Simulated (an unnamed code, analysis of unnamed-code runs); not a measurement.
## A hop of H in Li9S3N (Pm-3m), charge 0

Aim: the barrier of one jump in Li9S3N (Pm-3m) at charge 0: H transfer from N to Li. The model is a cell of 104 host atoms with 1 H put in; H is the atom that moves.

Calculated with the unnamed code; plane-wave PAW DFT, PBEsol; nudged elastic band between two relaxed defect structures.

## 1. The structure

The cell holds 105 atoms: 72 Li, 24 S, 8 N and 1 H. Cell: a = 10.909 Å, b = 10.909 Å, c = 10.909 Å, α = 90.0°, β = 90.0°, γ = 90.0°. It derives from Li9S3N (space group Pm-3m). Nearest the centre at fractional (0.386, 0.500, 0.614): H105 at 0.73 Å, Li19 at 1.19 Å, Li44 at 1.19 Å, N104 at 1.76 Å, S51 at 2.09 Å, Li3 at 2.70 Å, Li27 at 2.70 Å, Li69 at 2.70 Å.

The cell's shortest repeat is 10.9 Å.

## 2. Relaxation of the start point, charge 0

A barrier is counted from a minimum, so both ends are relaxed first. Small random displacements break the symmetry of the ideal sites, so that the defect can distort if it gains by it. The cell holds an odd number of electrons, so the run is spin-polarised with the moment held at 1 μB.

q0_M1.start/input.yaml reads:

```yaml
crystal:
  lattice:
    - [10.90945599, 0.0, 0.0]
    - [0.0, 10.90945599, 0.0]
    - [0.0, 0.0, 10.90945599]
  atoms:
    - { symbol: Li, position: [0.39151863, 0.10848137, 0.39151863] }
    - { symbol: Li, position: [0.10848137, 0.10848137, 0.10848137] }
    - { symbol: Li, position: [0.39151863, 0.39151863, 0.39151863] }
    - { symbol: Li, position: [0.10848137, 0.39151863, 0.10848137] }
    - { symbol: Li, position: [0.39151863, 0.10848137, 0.10848137] }
    - { symbol: Li, position: [0.39151863, 0.39151863, 0.10848137] }
    - { symbol: Li, position: [0.25, 0.25, 0.25] }
    - { symbol: Li, position: [0.10848137, 0.39151863, 0.39151863] }
    - { symbol: Li, position: [0.10848137, 0.10848137, 0.39151863] }
    - { symbol: S, position: [0.25, 0.25, 0.0] }
    - { symbol: S, position: [0.0, 0.25, 0.25] }
    - { symbol: S, position: [0.25, 0.0, 0.25] }
    - { symbol: "N", position: [0.0, 0.0, 0.0] }
    - { symbol: Li, position: [0.39151863, 0.10848137, 0.89151863] }
    - { symbol: Li, position: [0.10848137, 0.10848137, 0.60848137] }
    - { symbol: Li, position: [0.39151863, 0.39151863, 0.89151863] }
    - { symbol: Li, position: [0.10848137, 0.39151863, 0.60848137] }
    - { symbol: Li, position: [0.39151863, 0.10848137, 0.60848137] }
    - { symbol: Li, position: [0.39151863, 0.39151863, 0.60848137] }
    - { symbol: Li, position: [0.25, 0.25, 0.75] }
    - { symbol: Li, position: [0.10848137, 0.39151863, 0.89151863] }
    - { symbol: Li, position: [0.10848137, 0.10848137, 0.89151863] }
    - { symbol: S, position: [0.25, 0.25, 0.5] }
    - { symbol: S, position: [0.0, 0.25, 0.75] }
    - { symbol: S, position: [0.25, 0.0, 0.75] }
    - { symbol: "N", position: [0.0, 0.0, 0.5] }
    - { symbol: Li, position: [0.39151863, 0.60848137, 0.39151863] }
    - { symbol: Li, position: [0.10848137, 0.60848137, 0.10848137] }
    - { symbol: Li, position: [0.39151863, 0.89151863, 0.39151863] }
    - { symbol: Li, position: [0.10848137, 0.89151863, 0.10848137] }
    - { symbol: Li, position: [0.39151863, 0.60848137, 0.10848137] }
    - { symbol: Li, position: [0.39151863, 0.89151863, 0.10848137] }
    - { symbol: Li, position: [0.25, 0.75, 0.25] }
    - { symbol: Li, position: [0.10848137, 0.89151863, 0.39151863] }
    - { symbol: Li, position: [0.10848137, 0.60848137, 0.39151863] }
    - { symbol: S, position: [0.25, 0.75, 0.0] }
    - { symbol: S, position: [0.0, 0.75, 0.25] }
    - { symbol: S, position: [0.25, 0.5, 0.25] }
    - { symbol: "N", position: [0.0, 0.5, 0.0] }
    - { symbol: Li, position: [0.39151863, 0.60848137, 0.89151863] }
    - { symbol: Li, position: [0.10848137, 0.60848137, 0.60848137] }
    - { symbol: Li, position: [0.39151863, 0.89151863, 0.89151863] }
    - { symbol: Li, position: [0.10848137, 0.89151863, 0.60848137] }
    - { symbol: Li, position: [0.39151863, 0.60848137, 0.60848137] }
    - { symbol: Li, position: [0.39151863, 0.89151863, 0.60848137] }
    - { symbol: Li, position: [0.25, 0.75, 0.75] }
    - { symbol: Li, position: [0.10848137, 0.89151863, 0.89151863] }
    - { symbol: Li, position: [0.10848137, 0.60848137, 0.89151863] }
    - { symbol: S, position: [0.25, 0.75, 0.5] }
    - { symbol: S, position: [0.0, 0.75, 0.75] }
    - { symbol: S, position: [0.25, 0.5, 0.75] }
    - { symbol: "N", position: [0.0, 0.5, 0.5] }
    - { symbol: Li, position: [0.89151863, 0.10848137, 0.39151863] }
    - { symbol: Li, position: [0.60848137, 0.10848137, 0.10848137] }
    - { symbol: Li, position: [0.89151863, 0.39151863, 0.39151863] }
    - { symbol: Li, position: [0.60848137, 0.39151863, 0.10848137] }
    - { symbol: Li, position: [0.89151863, 0.10848137, 0.10848137] }
    - { symbol: Li, position: [0.89151863, 0.39151863, 0.10848137] }
    - { symbol: Li, position: [0.75, 0.25, 0.25] }
    - { symbol: Li, position: [0.60848137, 0.39151863, 0.39151863] }
    - { symbol: Li, position: [0.60848137, 0.10848137, 0.39151863] }
    - { symbol: S, position: [0.75, 0.25, 0.0] }
    - { symbol: S, position: [0.5, 0.25, 0.25] }
    - { symbol: S, position: [0.75, 0.0, 0.25] }
    - { symbol: "N", position: [0.5, 0.0, 0.0] }
    - { symbol: Li, position: [0.89151863, 0.10848137, 0.89151863] }
    - { symbol: Li, position: [0.60848137, 0.10848137, 0.60848137] }
    - { symbol: Li, position: [0.89151863, 0.39151863, 0.89151863] }
    - { symbol: Li, position: [0.60848137, 0.39151863, 0.60848137] }
    - { symbol: Li, position: [0.89151863, 0.10848137, 0.60848137] }
    - { symbol: Li, position: [0.89151863, 0.39151863, 0.60848137] }
    - { symbol: Li, position: [0.75, 0.25, 0.75] }
    - { symbol: Li, position: [0.60848137, 0.39151863, 0.89151863] }
    - { symbol: Li, position: [0.60848137, 0.10848137, 0.89151863] }
    - { symbol: S, position: [0.75, 0.25, 0.5] }
    - { symbol: S, position: [0.5, 0.25, 0.75] }
    - { symbol: S, position: [0.75, 0.0, 0.75] }
    - { symbol: "N", position: [0.5, 0.0, 0.5] }
    - { symbol: Li, position: [0.89151863, 0.60848137, 0.39151863] }
    - { symbol: Li, position: [0.60848137, 0.60848137, 0.10848137] }
    - { symbol: Li, position: [0.89151863, 0.89151863, 0.39151863] }
    - { symbol: Li, position: [0.60848137, 0.89151863, 0.10848137] }
    - { symbol: Li, position: [0.89151863, 0.60848137, 0.10848137] }
    - { symbol: Li, position: [0.89151863, 0.89151863, 0.10848137] }
    - { symbol: Li, position: [0.75, 0.75, 0.25] }
    - { symbol: Li, position: [0.60848137, 0.89151863, 0.39151863] }
    - { symbol: Li, position: [0.60848137, 0.60848137, 0.39151863] }
    - { symbol: S, position: [0.75, 0.75, 0.0] }
    - { symbol: S, position: [0.5, 0.75, 0.25] }
    - { symbol: S, position: [0.75, 0.5, 0.25] }
    - { symbol: "N", position: [0.5, 0.5, 0.0] }
    - { symbol: Li, position: [0.89151863, 0.60848137, 0.89151863] }
    - { symbol: Li, position: [0.60848137, 0.60848137, 0.60848137] }
    - { symbol: Li, position: [0.89151863, 0.89151863, 0.89151863] }
    - { symbol: Li, position: [0.60848137, 0.89151863, 0.60848137] }
    - { symbol: Li, position: [0.89151863, 0.60848137, 0.60848137] }
    - { symbol: Li, position: [0.89151863, 0.89151863, 0.60848137] }
    - { symbol: Li, position: [0.75, 0.75, 0.75] }
    - { symbol: Li, position: [0.60848137, 0.89151863, 0.89151863] }
    - { symbol: Li, position: [0.60848137, 0.60848137, 0.89151863] }
    - { symbol: S, position: [0.75, 0.75, 0.5] }
    - { symbol: S, position: [0.5, 0.75, 0.75] }
    - { symbol: S, position: [0.75, 0.5, 0.75] }
    - { symbol: "N", position: [0.5, 0.5, 0.5] }
    - { symbol: H, position: [0.433252, 0.5, 0.566748] }
basis:
  ecutwfc: 420
  xc_grid: 2
hamiltonian:
  xc: pbesol
kpoints:
  mp_grid: { grid: [1, 1, 1], shift: [0.25, 0.25, 0.25] }
magnetization:
  spin_polarized: true
  initial_magnetization: 1
  spin_locking: { lock_magnetization: hard }
scf:
  occupations: { method: fixed }
  max_iter: 120
output:
  forces: true
relax:
  f_tol: 0.02
  max_steps: 70
  random_displacement: { amplitude: 0.03, seed: 7336 }
```

Run with:

```
dft run input.yaml --threads 32 --pin off --max-ram 84787MiB --backend cuda --events-out ev --progress --plain --runs-dir out --max-vram 78GiB
```

What it wrote:

```text
[...]
Engine: dft, aarch64-unknown-linux-gnu
[...]
Pseudopotential: Li, paw, valence charge 3, recommended cutoff 420 eV (normal), Li.paw
Pseudopotential: S, paw, valence charge 6, recommended cutoff 420 eV (normal), S.paw
Pseudopotential: N, paw, valence charge 5, recommended cutoff 420 eV (normal), N.paw
Pseudopotential: H, paw, valence charge 1, recommended cutoff 420 eV (normal), H.paw
Functional definition: PBEsol
[...]
Crystal: 105 atoms, lattice volume = 1298.402 Å³
Basis set: ecut = 420 eV, 25413 PW (Γ), exchange–correlation on 150×150×150 points (8 copies of the dense FFT grid, shifted against one another)
Bands: 306, of which v1, the nominal top of the filled ones, is band 201 counted from 1 (200 counted from 0)
[...]
SCF iter   2: F=—  HF=-39009.130989 eV  |F-HF|=—  |Δ(HF+E_count)|=    9.58e0  Δρ=1.26e-2 (↑1.16e-2 ↓1.26e-2)  dr2=1.38e1  dr2_m=8.37e-3  M=1.000 μB ∫|m|=1.007 μB  β_m=0.43  ethr=3.10e-3  ⟨swp⟩=2.0  Hψ [...]
[...]
SCF iter  10: F=-39004.882130 eV  HF=-39004.882131 eV  |F-HF|=5.48e-7  |Δ(HF+E_count)|=   5.35e-7  Δρ=4.13e-6 (↑3.76e-6 ↓4.13e-6)  dr2=9.82e-7  dr2_m=1.71e-8  M=1.000 μB ∫|m|=1.160 μB  ethr=9.30e-10   [...]
SCF 1 converged in 10 iterations: F = -39004.882130 eV  dr2 = 9.82e-7
[...]
relax step   1: F+E_penalty+E_count = -39004.88212997 eV  Δ(F+E_penalty+E_count) = +0.000e0 eV  max|allowed force component| = 2.954e0 eV/Å  Δτ_max = 0.0000 Å  (10 SCF iters, dr2 threshold 1.00e-5 eV, [...]
[...]
SCF 2 converged in 7 iterations: F = -39005.775417 eV  dr2 = 1.18e-6
[...]
SCF 9 converged in 8 iterations: F = -39006.526245 eV  dr2 = 4.15e-9
[...]
SCF 10 converged in 8 iterations: F = -39006.529407 eV  dr2 = 1.65e-9
[...]
SCF converged after 8 iterations
[...]
```

Run time: 10 s. Hardware: 1 × NVIDIA GB200 with 32 threads of Arm Neoverse V2, shared host; peak memory 1.4 GiB.

Step by step:

```
step  energy less that of the first step (eV)  largest force component (eV/Å)
   1                                   0.0000                          2.9544
   3                                  -1.3372                          0.4381
   5                                  -1.5600                          0.4883
   7                                  -1.6457                          0.0280
   9                                  -1.6441                          0.0821
  10                                  -1.6473                          0.0055
```

Relaxation step 9 was tried and not accepted.

The atoms that moved most (Å, from the sites as typed, ahead of the random displacement, the mean shift of all atoms taken out):

```
atom      dx      dy      dz  length
H105  -0.303   0.005  -0.716   0.777
Li44  -0.061   0.127   0.134   0.195
Li19  -0.059  -0.118   0.133   0.188
 Li3  -0.066  -0.122  -0.115   0.180
Li27  -0.060   0.125  -0.112   0.178
Li46  -0.065   0.069   0.077   0.122
Li20  -0.062  -0.064   0.071   0.114
 Li7  -0.060  -0.067  -0.061   0.109
```

Neighbours of H105 at the end:

```
atom  distance (Å)
N104         1.066
Li44         1.858
Li19         1.858
Li27         1.859
 Li3         1.867
Li69         2.833
Li93         2.833
Li87         2.834
Li60         2.840
```

Numbers from this step:

```
free energy                                                                                       : -39006.5294 eV
total moment                                                                                      : 1 μB
integral of the absolute spin density                                                             : 1.141 μB
spin contamination                                                                                : 0.002587
r.m.s. move of the farther half of the atoms                                                      : 0.01488 Å
largest move from the ideal geometry of this structure, a common shift of the far atoms taken out : 0.7840 Å
```

The relaxation gained 1.647 eV and ended with a largest force component of 0.0055 eV/Å.

[end of part 1 of 4]

[Logs are printed without paths, hosts, clocks, repeated set-up lines and the standing remarks that a program may print on its own settings, such as how far it seeks lower states.]

[Hosts, paths, dates, database ids (printed as entryN), source tags and the programs' standing remarks are cut or masked in the printed files.]
